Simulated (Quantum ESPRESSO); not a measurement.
# Monolayer T-SnS2, strain +2 %: surface electronic structure

Aim: the bands that angle-resolved photoemission would see on monolayer T-SnS2, strain +2 %, and the vacuum level. Spin–orbit coupling is left out of the bands unless a step names it.

Method: DFT, PBEsol, plane waves, ultrasoft GBRV pseudopotentials, scalar-relativistic, in Quantum ESPRESSO 7.5.

This is a report of a sequence of runs, with most program output left out.

## 1. Starting point

The cell holds 3 atoms: 2 S and 1 Sn. Its edges and angles: a = 3.712 Å, b = 3.712 Å, c = 17.934 Å, α = 90.0°, β = 90.0°, γ = 120.0°. It derives from SnS2. How the cell was made: sheets cut from a layered crystal; 1 sheet; biaxial strain (%): 2. Regions: L1, 1 atom (1 S); L2, 1 atom (1 Sn); L3, 1 atom (1 S). Vacuum lies along c.

## 2. Relaxation

Levels and vacuum steps follow bond lengths, so the atoms are relaxed first. A dispersion term is on.

Contents of relax.in:

```
&control
  calculation = 'relax'
  prefix = 'pes'
  outdir = './tmp'
  pseudo_dir = './pp'
  tprnfor = .true.
  nstep = 45
  forc_conv_thr = 0.00117
/
&system
  ibrav = 0
  nat = 3
  ntyp = 2
  ecutwfc = 40.0
  ecutrho = 200.0
  occupations = 'smearing'
  nbnd = 21
  smearing = 'fd'
  degauss = 0.00147
  vdw_corr = 'dft-d3'
  dftd3_version = 4
/
&electrons
  conv_thr = 1.8e-08
  mixing_beta = 0.3
  electron_maxstep = 120
  mixing_mode = 'local-TF'
/
&ions
/
ATOMIC_SPECIES
S 32.0600 s_pbesol_v1.4.uspp.F.UPF
Sn 118.7100 sn_pbesol_v1.4.uspp.F.UPF
CELL_PARAMETERS angstrom
 3.711780000 0.000000000 0.000000000
 -1.855890000 3.214495773 0.000000000
 0.000000000 0.000000000 17.934000000
ATOMIC_POSITIONS crystal
S 0.333333333 0.666666667 0.581799933
Sn 0.000000000 0.000000000 0.500000000
S 0.666666667 0.333333333 0.418200067
K_POINTS automatic
6 6 1 0 0 0
```

Started as:

```console
$ OMP_NUM_THREADS=1 mpirun -n 4 pw.x -nk 4 -in relax.in > relax.out
```

Run time: 47 s. Hardware: 4 MPI ranks of Arm Neoverse V1, shared host; 3.1 min of CPU time.

The steps of the relaxation:

```csv
step,energy less that of the first step (eV),largest force (eV/Å)
1,0.0000,0.2132
2,-0.0017,0.1692
3,-0.0031,0.1204
4,-0.0043,0.0472
5,-0.0045,0.0003
```

The atoms that moved most (Å):

```csv
atom,dx,dy,dz,length
S1,0.000,0.000,-0.021,0.021
S3,0.000,0.000,0.021,0.021
```

Final coordinates:

```
CELL_PARAMETERS angstrom
3.71178 0.00000 0.00000
-1.85589 3.21449 0.00000
0.00000 0.00000 17.93400
ATOMIC_POSITIONS crystal
S 0.33333 0.66667 0.58062
Sn 0.00000 0.00000 0.50000
S 0.66667 0.33333 0.41938
```

This step gave:

| Quantity | Value |
| --- | --- |
| free energy | -2817.1520 eV |
| Fermi energy | -2.262 eV |
| gap on the k-mesh | 1.580 eV |

The relaxation ends 1.5 meV an atom lower, with a largest force of 3.5e-4 eV/Å.

## 3. Self-consistent run

The self-consistent run comes first.

Contents of scf.in:

```
&control
  calculation = 'scf'
  prefix = 'pes'
  outdir = './tmp'
  pseudo_dir = './pp'
  tprnfor = .true.
/
&system
  ibrav = 0
  nat = 3
  ntyp = 2
  ecutwfc = 40.0
  ecutrho = 200.0
  occupations = 'smearing'
  nbnd = 21
  smearing = 'fd'
  degauss = 0.00147
/
&electrons
  conv_thr = 1.8e-08
  mixing_beta = 0.3
  electron_maxstep = 120
  mixing_mode = 'local-TF'
/
ATOMIC_SPECIES
S 32.0600 s_pbesol_v1.4.uspp.F.UPF
Sn 118.7100 sn_pbesol_v1.4.uspp.F.UPF
CELL_PARAMETERS angstrom
 3.711780180 0.000000000 0.000000000
 -1.855890090 3.214494430 0.000000000
 0.000000000 0.000000000 17.934000410
ATOMIC_POSITIONS crystal
S 0.333333330 0.666666670 0.580622070
Sn 0.000000000 0.000000000 0.500000000
S 0.666666670 0.333333330 0.419377930
K_POINTS automatic
12 12 1 0 0 0
```

Started as:

```console
$ OMP_NUM_THREADS=1 mpirun -n 4 pw.x -nk 4 -in scf.in > scf.out
```

Run time: 27 s. Hardware: 4 MPI ranks.

Numbers from this step:

```yaml
free_energy: -2816.6405 eV
fermi_energy: -2.154 eV
gap_on_the_k_mesh: 1.581 eV
```

## 4. Planar potential and vacuum level

pp.x writes the bare plus Hartree potential and average.x takes its planar mean, whose flat part in the vacuum is the vacuum level.

Contents of pp.in:

```
&inputpp
  prefix = 'pes'
  outdir = './tmp'
  filplot = 'v.dat'
  plot_num = 11
/
```

Contents of average.in:

```
1
v.dat
1.0
400
3
3.779
```

Started as:

```console
$ OMP_NUM_THREADS=1 pp.x -in pp.in > pp.out
$ OMP_NUM_THREADS=1 average.x < average.in > average.out
```

The job ended after 2 s (1 MPI rank).

Numbers from this step:

- ionisation potential, upper face: 6.897 eV
- upper vacuum level less the lowest empty level (Kohn–Sham affinity): 5.315 eV
- ionisation potential, lower face: 6.897 eV

From the valence-band maximum. Planar mean, electrostatic potential against z:

z (Å), planar mean, electrostatic potential (eV) and a bar from the least value:
```
      0.0        6.9 ##############################
      0.5        6.9 ##############################
      1.0        6.9 ##############################
      1.5        6.9 ##############################
      2.0        6.9 ##############################
      2.5        6.9 ##############################
      3.0        6.9 ##############################
      3.5        6.9 ##############################
      4.0        6.9 ##############################
      4.5        6.9 ##############################
      5.0        6.9 ##############################
      5.5        6.8 ##############################
      6.0        6.6 #############################
      6.5        5.3 ###########################
      7.0       -0.4 ##################
      7.5       -8.2 #####
      8.0       -5.2 ##########
      8.5       -7.7 ######
      9.0      -11.5 
      9.5       -6.9 ########
     10.0       -5.8 #########
     10.5       -7.7 ######
     11.0        0.8 ####################
     11.5        5.6 ############################
     12.0        6.6 ##############################
     12.5        6.8 ##############################
     13.0        6.9 ##############################
     13.5        6.9 ##############################
     14.0        6.9 ##############################
     14.5        6.9 ##############################
     15.0        6.9 ##############################
     15.5        6.9 ##############################
     16.0        6.9 ##############################
     16.5        6.9 ##############################
     17.0        6.9 ##############################
     17.5        6.9 ##############################
```

## 5. Bands by layer

The bands are solved at chosen points on the fixed potential, and their plane-wave coefficients give each state's share by layer.

Contents of bands.in:

```
&control
  calculation = 'bands'
  prefix = 'pes'
  outdir = './tmp'
  pseudo_dir = './pp'
  verbosity = 'high'
/
&system
  ibrav = 0
  nat = 3
  ntyp = 2
  ecutwfc = 40.0
  ecutrho = 200.0
  occupations = 'smearing'
  nbnd = 21
  smearing = 'fd'
  degauss = 0.00147
/
&electrons
  conv_thr = 1.8e-08
  mixing_beta = 0.3
  electron_maxstep = 120
  mixing_mode = 'local-TF'
  diago_full_acc = .true.
/
ATOMIC_SPECIES
S 32.0600 s_pbesol_v1.4.uspp.F.UPF
Sn 118.7100 sn_pbesol_v1.4.uspp.F.UPF
CELL_PARAMETERS angstrom
 3.711780180 0.000000000 0.000000000
 -1.855890090 3.214494430 0.000000000
 0.000000000 0.000000000 17.934000410
ATOMIC_POSITIONS crystal
S 0.333333330 0.666666670 0.580622070
Sn 0.000000000 0.000000000 0.500000000
S 0.666666670 0.333333330 0.419377930
K_POINTS crystal
48
 0.33333333 0.33333333 0.00000000 1
 0.31666667 0.31666667 0.00000000 1
 0.30000000 0.30000000 0.00000000 1
 0.28333333 0.28333333 0.00000000 1
 0.26666667 0.26666667 0.00000000 1
 0.25000000 0.25000000 0.00000000 1
 ! [... 40 more points ...]
 0.36666667 0.26666667 0.00000000 1
 0.35000000 0.30000000 0.00000000 1
```

Started as:

```console
$ OMP_NUM_THREADS=1 mpirun -n 4 pw.x -nk 4 -in bands.in > bands.out
```

The job ended after 34 s (4 MPI ranks; 2.3 min of CPU time).

A(k,E), total over k along the path and E. Zero: valence-band maximum.

Ten even steps from '0' (0.0 eV⁻¹) to '9' (5.4 eV⁻¹), each cell a mean:
```
000001233345654210000000021000
000000002200000122222322200000
000000000030002100000000000000
000000000002220000000000000000
211122223210000221000000000012
000000000013232001220000002210
000000000000000000012222220000
000000000000000000000000000000
000000000000000000000000000000
001222110134542332232111100000
554101458759997432333344445555
000223320151013451000000000000
000022002400000215642223210000
001200143000000020013332323100
231123410000000002100000022122
544222000000000000120000000355
001100000000000000002322222210
000000000222222200000000000000
000000122000000022100000000000
000002200000000000120000000000
000220000000000000002210000000
232000000000000000000012123232
```
Columns: k along the path (Å⁻¹) from 0 to 2.67; rows upwards: E (eV) from -7.13 to 5.54.

A(k,E), top over k along the path and E. Zero: valence-band maximum.

Ten even steps from '0' (0.00 eV⁻¹) to '9' (1.81 eV⁻¹), each cell a mean:
```
000001122233333200000000010000
000000001200000022222222100000
000000000020001100000000000000
000000000001220000000000000000
211122222100000221000000000012
000000000012121001210000002100
000000000000000000002222220000
000000000000000000000000000000
000000000000000000000000000000
001222110135653333333211100000
554101458759997432233344444555
000333330151013451000000000000
000022001300000214542222210000
001200133000000020012322222100
221122310000000002100000011122
433122000000000000120000000234
001100000000000000002322222100
000000000122222200000000000000
000000022000000012100000000000
000001100000000000010000000000
000110000000000000001100000000
011000000000000000000001111110
```
Columns: k along the path (Å⁻¹) from 0 to 2.67; rows upwards: E (eV) from -7.13 to 5.54.

A(k,E), middle over k along the path and E. Zero: valence-band maximum.

Values in eV⁻¹, 12 rows by 16 columns, each cell a mean:
```
0.01 0.01 0.06 0.26 0.47 0.57 0.79 0.64 0.29 0.19 0.18 0.17 0.13 0.13 0.02 0.01
0.01 0.01 0.01 0.01 0.03 0.21 0.20 0.21 0.14 0.02 0.01 0.01 0.01 0.00 0.00 0.00
0.15 0.17 0.20 0.22 0.23 0.20 0.09 0.19 0.24 0.19 0.02 0.01 0.00 0.01 0.12 0.16
0.01 0.01 0.01 0.01 0.01 0.02 0.18 0.07 0.01 0.05 0.23 0.22 0.23 0.19 0.06 0.01
0.00 0.01 0.01 0.01 0.01 0.01 0.01 0.01 0.01 0.01 0.01 0.01 0.02 0.01 0.01 0.00
0.23 0.20 0.17 0.21 0.30 0.34 0.61 0.48 0.27 0.21 0.25 0.23 0.22 0.17 0.20 0.23
0.01 0.07 0.16 0.13 0.14 0.32 0.05 0.18 0.32 0.33 0.17 0.11 0.14 0.05 0.02 0.01
0.05 0.14 0.22 0.37 0.31 0.01 0.00 0.01 0.13 0.16 0.23 0.31 0.29 0.35 0.17 0.05
0.45 0.44 0.30 0.13 0.01 0.01 0.01 0.01 0.01 0.11 0.22 0.11 0.02 0.04 0.34 0.44
0.01 0.02 0.01 0.02 0.20 0.26 0.28 0.26 0.26 0.06 0.01 0.12 0.18 0.16 0.04 0.01
0.01 0.01 0.16 0.30 0.11 0.01 0.01 0.01 0.03 0.24 0.27 0.03 0.01 0.01 0.01 0.01
0.33 0.36 0.18 0.01 0.00 0.00 0.00 0.00 0.00 0.00 0.05 0.27 0.29 0.27 0.32 0.33
```
Columns: k along the path (Å⁻¹) from 0 to 2.67; rows upwards: E (eV) from -7.13 to 5.54.

Peaks of A(k,E) at the labelled points: for each region the eleven nearest the zero at most, each over 6 % of that point's highest, and the highest may be left out; weight and spread sum the levels within three half widths or 0.3 eV, so near peaks share levels. Peaks of the spectral function, the first 40 of 56 rows:

```csv
point,weight on,E (eV),A (1/eV),weight near the peak,rms spread of levels (eV)
K,total,-6.93,6.223,1,0
K,total,-3.49,12.63,2,0
K,total,-3.03,6.501,1,0
K,total,-0.49,12.61,2,0
K,total,2.77,6.216,1,0
K,top,-6.93,0.836,0.134,0
K,top,-3.49,3.296,0.521,0
K,top,-3.03,2.055,0.317,0
K,top,-0.49,4.163,0.66,0
K,top,2.77,2.096,0.337,0
K,middle,-6.93,2.443,0.393,0
K,middle,-3.49,3.144,0.5,0
K,middle,-3.03,0.438,0.063,0
K,middle,-0.49,1.613,0.256,0
K,middle,2.77,1.256,0.202,0
Γ,total,-4.69,6.242,1,0
Γ,total,-0.53,14.52,3,0.041
Γ,total,-0.13,12.67,2,0
Γ,total,2.27,6.306,1,0
Γ,total,3.61,6.246,1,0
Γ,total,5.29,12.7,2,0
Γ,top,-4.69,1.919,0.307,0
Γ,top,-0.53,4.908,1.002,0.041
Γ,top,-0.13,4.687,0.741,0
Γ,top,2.27,1.493,0.237,0
Γ,top,3.61,1.632,0.261,0
Γ,top,5.29,2.581,0.406,0
Γ,middle,-4.69,1.973,0.316,0
Γ,middle,-0.53,2.214,0.477,0.042
Γ,middle,-0.13,1.332,0.208,0
Γ,middle,2.27,1.658,0.263,0
Γ,middle,3.61,1.399,0.224,0
Γ,middle,5.29,5.4,0.851,0
M,total,-6.69,6.235,1,0
M,total,-4.21,6.378,1,0
M,total,-2.29,6.453,1,0
M,total,-1.85,6.466,1,0
M,total,-0.35,7.086,2,0.07
M,total,-0.21,6.989,2,0.07
M,total,1.57,6.251,1,0
```

States with weight above 0.08 nearest the zero at K of the zone, within the window kept, -6.9 to 5.6 eV (levels that the program groups as degenerate share a row):

```csv
E (eV),"weight, total","weight, top","weight, middle"
-6.93,1.00,0.13,0.39
-3.48,2.00,0.52,0.50
-3.03,1.00,0.32,0.06
-0.48,2.00,0.66,0.26
2.78,1.00,0.34,0.20
```

States with weight above 0.08 nearest the zero at Γ of the zone, within the window kept, -6.9 to 5.6 eV (levels that the program groups as degenerate share a row):

```csv
E (eV),"weight, total","weight, top","weight, middle"
-4.69,1.00,0.31,0.32
-0.61,1.00,0.32,0.18
-0.52,2.00,0.68,0.30
-0.13,2.00,0.74,0.21
2.28,1.00,0.24,0.26
3.62,1.00,0.26,0.22
5.30,2.00,0.41,0.85
```

States with weight above 0.08 nearest the zero at M of the zone, within the window kept, -6.9 to 5.6 eV (levels that the program groups as degenerate share a row):

```csv
E (eV),"weight, total","weight, top","weight, middle"
-6.68,1.00,0.19,0.33
-4.21,1.00,0.28,0.18
-2.28,1.00,0.24,0.23
-1.85,1.00,0.31,0.21
-0.35,1.00,0.30,0.17
-0.21,1.00,0.36,0.04
1.58,1.00,0.28,0.23
4.75,1.00,0.25,0.14
```

## 6. Results

* ionisation potential: 6.90 eV
* electron affinity (Kohn–Sham): 5.32 eV

In words: The valence top of monolayer T-SnS2, strain +2 % lies 6.90 eV below the vacuum and the lowest empty level 5.32 eV. The gap on the path is indirect, from a point between Γ and M to M. The strain counts from the parent's lattice, not from this functional's own. Spin–orbit coupling is left out, which matters for the heavy atoms here. The affinity uses the Kohn–Sham gap, which is too small, so the true affinity is lower and the true ionisation potential usually higher.

[Logs are printed without paths, hosts, clocks, repeated set-up lines and the standing remarks that a program may print on its own settings, such as how far it seeks lower states.]

[Hosts, paths, dates, database ids (printed as entryN), source tags and the programs' standing remarks are cut or masked in the printed files.]

[Maps of the electrostatic potential energy from the unnamed code leave out the sawtooth potential of an applied field or a dipole correction, so their vacuum need not be flat; work functions include it.]
